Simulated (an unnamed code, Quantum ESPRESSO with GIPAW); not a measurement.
# AlPO4: from the crystal structure to its NMR spectrum, part 2 of 2

Wanted: NMR shieldings and quadrupolar couplings for each site of AlPO4.

Quantum ESPRESSO with GIPAW; PBEsol.

So far. Step 3 (GIPAW: job nmr): In this run the largest span is that of O(2) (site symmetry 1), with principal values 146.1, 151.0 and 234.8 ppm.

## 4. Electric field gradients

Level of this step: DFT, PBEsol, plane-wave PAW, default files, scalar-relativistic, field gradients (unnamed code).

27Al and 17O have a quadrupole moment, which couples to the field gradient and broadens the lines. The gradient is a property of the ground-state density and needs no response; it is taken from a second code that counts the whole PAW charge. C_Q = eQV_zz/h, with Q = 0.1466 barn for 27Al, -0.02558 barn for 17O.

This step: DFT, PBEsol, plane-wave PAW, default files (PAW set soft_2), scalar-relativistic, field gradients (unnamed code), on the same atoms.

The input, input.yaml:

```yaml
crystal:
  lattice:
    - [4.927, 0.0, 0.0]
    - [-2.4635, 4.2669071644, 0.0]
    - [0.0, 0.0, 10.918]
  atoms:
    - { symbol: P, position: [0.5382605481, 0.5382605482, 0.5] }
    - { symbol: P, position: [0.0, 0.4617394518, 0.16666667] }
    - { symbol: P, position: [0.4617394519, 0.0, 0.83333333] }
    - { symbol: Al, position: [0.5382023309, 0.5382023309, 0.0] }
    - { symbol: Al, position: [0.0, 0.4617976691, 0.66666667] }
    - { symbol: Al, position: [0.4617976691, 0.0, 0.33333333] }
    - { symbol: O, position: [0.5867871005, 0.8869363911, 0.9392099988] }
    - { symbol: O, position: [0.1130636089, 0.6998507094, 0.2725433388] }
    - { symbol: O, position: [0.3001492906, 0.4132128995, 0.6058766688] }
    - { symbol: O, position: [0.8869363911, 0.5867871005, 0.0607900012] }
    - { symbol: O, position: [0.6998507094, 0.1130636089, 0.7274566612] }
    - { symbol: O, position: [0.4132128995, 0.3001492906, 0.3941233312] }
    - { symbol: O, position: [0.5886276958, 0.8544642839, 0.4531990694] }
    - { symbol: O, position: [0.1455357161, 0.7341634119, 0.7865324094] }
    - { symbol: O, position: [0.2658365881, 0.4113723042, 0.1198657394] }
    - { symbol: O, position: [0.8544642839, 0.5886276958, 0.5468009306] }
    - { symbol: O, position: [0.7341634119, 0.1455357161, 0.2134675906] }
    - { symbol: O, position: [0.4113723042, 0.2658365881, 0.8801342606] }
kpoints:
  mp_grid: { grid: [4, 4, 2] }
scf:
  occupations: { method: fixed }
hamiltonian:
  xc: pbesol
  pseudopotentials: { kind: paw, frozen_core: stored }
output:
  forces: false
  stress: false
  efg: { quadrupole_moments_barn: { Al: 0.1466, O: -0.02558 } }
```

On the command line:

```console
$ dft run input.yaml --threads 8 --pin off --max-ram 16384MiB --backend cpu --events-out ev --progress --plain --runs-dir out
```

Output:

```text
[... set-up, SCF cycles and energies left out ...]
--- PAW observables at the nuclei: V_zz in 10²¹ V/m², potentials from the cell's mean, atoms counted from 1 ---
  atom   1  P  V_zz =    +0.422464   η = 0.9151   by run symmetry: allowed
  atom   2  P  V_zz =    +0.422464   η = 0.9151   by run symmetry: allowed
  atom   3  P  V_zz =    +0.422464   η = 0.9151   by run symmetry: allowed
  atom   4  Al V_zz =    +0.972155   η = 0.4356   by run symmetry: allowed   C_q = +3.4461 MHz
  atom   5  Al V_zz =    +0.972155   η = 0.4356   by run symmetry: allowed   C_q = +3.4461 MHz
  atom   6  Al V_zz =    +0.972155   η = 0.4356   by run symmetry: allowed   C_q = +3.4461 MHz
  atom   7  O  V_zz =   +10.628961   η = 0.2126   by run symmetry: allowed   C_q = -6.5742 MHz
  atom   8  O  V_zz =   +10.628961   η = 0.2126   by run symmetry: allowed   C_q = -6.5742 MHz
  atom   9  O  V_zz =   +10.628961   η = 0.2126   by run symmetry: allowed   C_q = -6.5742 MHz
  atom  10  O  V_zz =   +10.628961   η = 0.2126   by run symmetry: allowed   C_q = -6.5742 MHz
  atom  11  O  V_zz =   +10.628961   η = 0.2126   by run symmetry: allowed   C_q = -6.5742 MHz
  atom  12  O  V_zz =   +10.628961   η = 0.2126   by run symmetry: allowed   C_q = -6.5742 MHz
  atom  13  O  V_zz =   +10.575589   η = 0.1550   by run symmetry: allowed   C_q = -6.5412 MHz
  atom  14  O  V_zz =   +10.575589   η = 0.1550   by run symmetry: allowed   C_q = -6.5412 MHz
  atom  15  O  V_zz =   +10.575589   η = 0.1550   by run symmetry: allowed   C_q = -6.5412 MHz
  atom  16  O  V_zz =   +10.575589   η = 0.1550   by run symmetry: allowed   C_q = -6.5412 MHz
  atom  17  O  V_zz =   +10.575589   η = 0.1550   by run symmetry: allowed   C_q = -6.5412 MHz
  atom  18  O  V_zz =   +10.575589   η = 0.1550   by run symmetry: allowed   C_q = -6.5412 MHz
[the lines on potentials at the nuclei are left out]
```

The job ended after 1.4 s (8 threads of Arm Neoverse V1, shared host; peak memory 0.69 GiB).

Among nuclei of half-integer spin the second-order effect is largest for 17O on O(1) (spin 5/2, C_Q -6.57 MHz): at 9.4 T it moves the centre of gravity of the MAS line by -89 ppm from δ_iso, and by a quarter of that at twice the field, by δ_Q = −(3/40)(C_Q/ν0)²(1 + η²/3)[I(I+1) − 3/4]/[I²(2I−1)²] × 10⁶ ppm with ν0 = 54.3 MHz.

## 5. Sites, surroundings and shifts

A shielding is counted from the bare nucleus and a shift from a reference compound, with the opposite sign. A fitted line does better than one reference, as its slope takes up part of the functional's error.

Reference lines, from the same functional and files: 31P: δ = (270.5 − σ) / 1.170, zero at H3PO4 85%, fitted to 8 measured values, from BPO4, CaP2H6O9, CsH2PO4, GaPO4, Li3PO4, Na2PHO4 and NH4H2PO4, with a scatter of 1.1 ppm r.m.s. (this compound left out), on σ without the shape term. Kinds of site that fitted badly were split off after the misses were seen, so the scatter is that of the points kept.

Covalently bonded atoms count as neighbours within 1.18 times the sum of their radii. Otherwise a cation's neighbours lie within 1.2 times its shortest bond (1.3 for large cations, each anion's radius taken off where they differ), and an anion's are the cations that count it.

| site | atom no. | atoms in cell | surroundings | bonds (Å) | δ_iso (ppm) | C_Q (MHz) | η_Q |
| --- | --- | --- | --- | --- | --- | --- | --- |
| P | 1 | 3 | PO4, Q4(4Al) | 1.538 | -22.2 | - | - |
| Al | 4 | 3 | AlO4 | 1.74 to 1.75 | - | 3.45 | 0.44 |
| O(1) | 7 | 6 | bridging Al-O-P, 139° | 1.54 to 1.74 | - | -6.57 | 0.21 |
| O(2) | 13 | 6 | bridging Al-O-P, 139° | 1.54 to 1.75 | - | -6.54 | 0.16 |

The 2 O sites spread over 1.9 ppm in shielding, from O(1) (least shielded) to O(2).

Simulated spectrum, 31P MAS at 30 kHz, 18.8 T (324.3 MHz), lines broadened by 1.2 ppm; rigid lattice, with dipolar and J couplings left out: a single narrow line at -22.2 ppm.

Simulated spectrum: 27Al fast MAS, 7.05 T (78.3 MHz), central transition to second order, lines broadened by 1 ppm; the axis counts ppm from the isotropic position of Al, as −Δσ; rigid lattice, with dipolar and J couplings and satellite transitions left out.

offset (ppm), intensity and a bar:
```
      3.8       0.00 
      2.6       0.00 
      1.4       0.00 
      0.2       0.01 
     -0.9       0.09 ###
     -2.1       0.41 ############
     -3.3       0.47 ##############
     -4.5       0.51 ###############
     -5.7       0.58 #################
     -6.9       0.67 ####################
     -8.0       0.87 ##########################
     -8.5       0.97 #############################
     -9.2       0.87 ##########################
    -10.4       0.71 #####################
    -11.6       0.66 ####################
    -12.7       0.65 ###################
    -13.9       0.67 ####################
    -15.1       0.74 ######################
    -16.3       0.99 ##############################
    -16.4       1.00 ##############################
    -17.5       0.61 ##################
    -18.7       0.44 #############
    -19.8       0.38 ############
    -21.0       0.34 ##########
    -22.2       0.30 #########
    -23.4       0.13 ####
    -24.5       0.10 ###
    -25.7       0.09 ###
    -27.0       0.09 ###
    -28.1       0.08 ##
    -29.3       0.07 ##
    -30.5       0.01 
    -31.6       0.00 
    -32.8       0.00 
    -34.0       0.00 
    -35.1       0.00
```

Most prominent maxima (ppm: height): -8.5: 0.97, -16.4: 1.00.

Simulated spectrum: 17O static powder, 14.1 T (81.4 MHz), central transition to second order, lines broadened by 5.8 ppm; the axis counts ppm from the isotropic position of O(2), as −Δσ; rigid lattice, with dipolar and J couplings and satellite transitions left out.

offset (ppm), intensity and a bar:
```
      145       0.00 
      134       0.00 
      123       0.01 
      112       0.10 ###
      102       0.62 ###################
       94       1.00 ##############################
       91       0.86 ##########################
       80       0.54 ################
       70       0.44 #############
       59       0.38 ###########
       48       0.35 ##########
       37       0.33 ##########
       26       0.31 #########
       15       0.29 #########
        4       0.29 #########
       -6       0.28 ########
      -17       0.28 ########
      -28       0.27 ########
      -38       0.27 ########
      -50       0.29 #########
      -61       0.40 ############
      -71       0.42 #############
      -82       0.46 ##############
      -93       0.50 ###############
     -104       0.55 #################
     -114       0.65 ###################
     -125       0.87 ##########################
     -126       0.87 ##########################
     -136       0.75 #######################
     -147       0.63 ###################
     -158       0.54 ################
     -169       0.38 ###########
     -179       0.03 #
     -190       0.00 
     -201       0.00 
     -211       0.00
```

Most prominent maxima (ppm: height): 94: 1.00, -126: 0.87.

## 6. Summary of results

```yaml
31p_shift: -22.2 ppm
27al_shielding_without_shape_term: 506.3 ppm
27al_size_of_c_q: 3.45 MHz
17o_shielding_without_shape_term: 175.3, 177.3 ppm
17o_size_of_c_q: 6.57, 6.54 MHz
```

In words: 31P has one site (PO4, Q4(4Al)), with isotropic shift -22.2 ppm. No sound run at another cutoff or mesh is at hand, so convergence rests on the f-sum rule and on experience with these files. In PBE checks against another PAW code, field gradients made this way came out (cores as stored) 4 to 9 % larger on O (three silicas and corundum) and 6 % smaller on Al (corundum alone). This build of gipaw.x prints that it is not audited and that its numbers are no references by themselves. It also reports spline_ps as false although the input sets it; why was not traced. The field gradients use PAW files made for PBE.

[Banner, clock, file and message-heading lines were taken out of the pw.x and gipaw.x logs.]

[Logs are printed without paths, hosts, clocks, repeated set-up lines and the standing remarks that a program may print on its own settings, such as how far it seeks lower states.]

[Hosts, paths, dates, database ids (printed as entryN), source tags and the programs' standing remarks are cut or masked in the printed files.]

[Where no reference line passes its bar on scatter, no shift is given, so a measured shift of this compound may stand uncompared.]

[This study's Quantum ESPRESSO runs used a patched development version (8.0dev).]
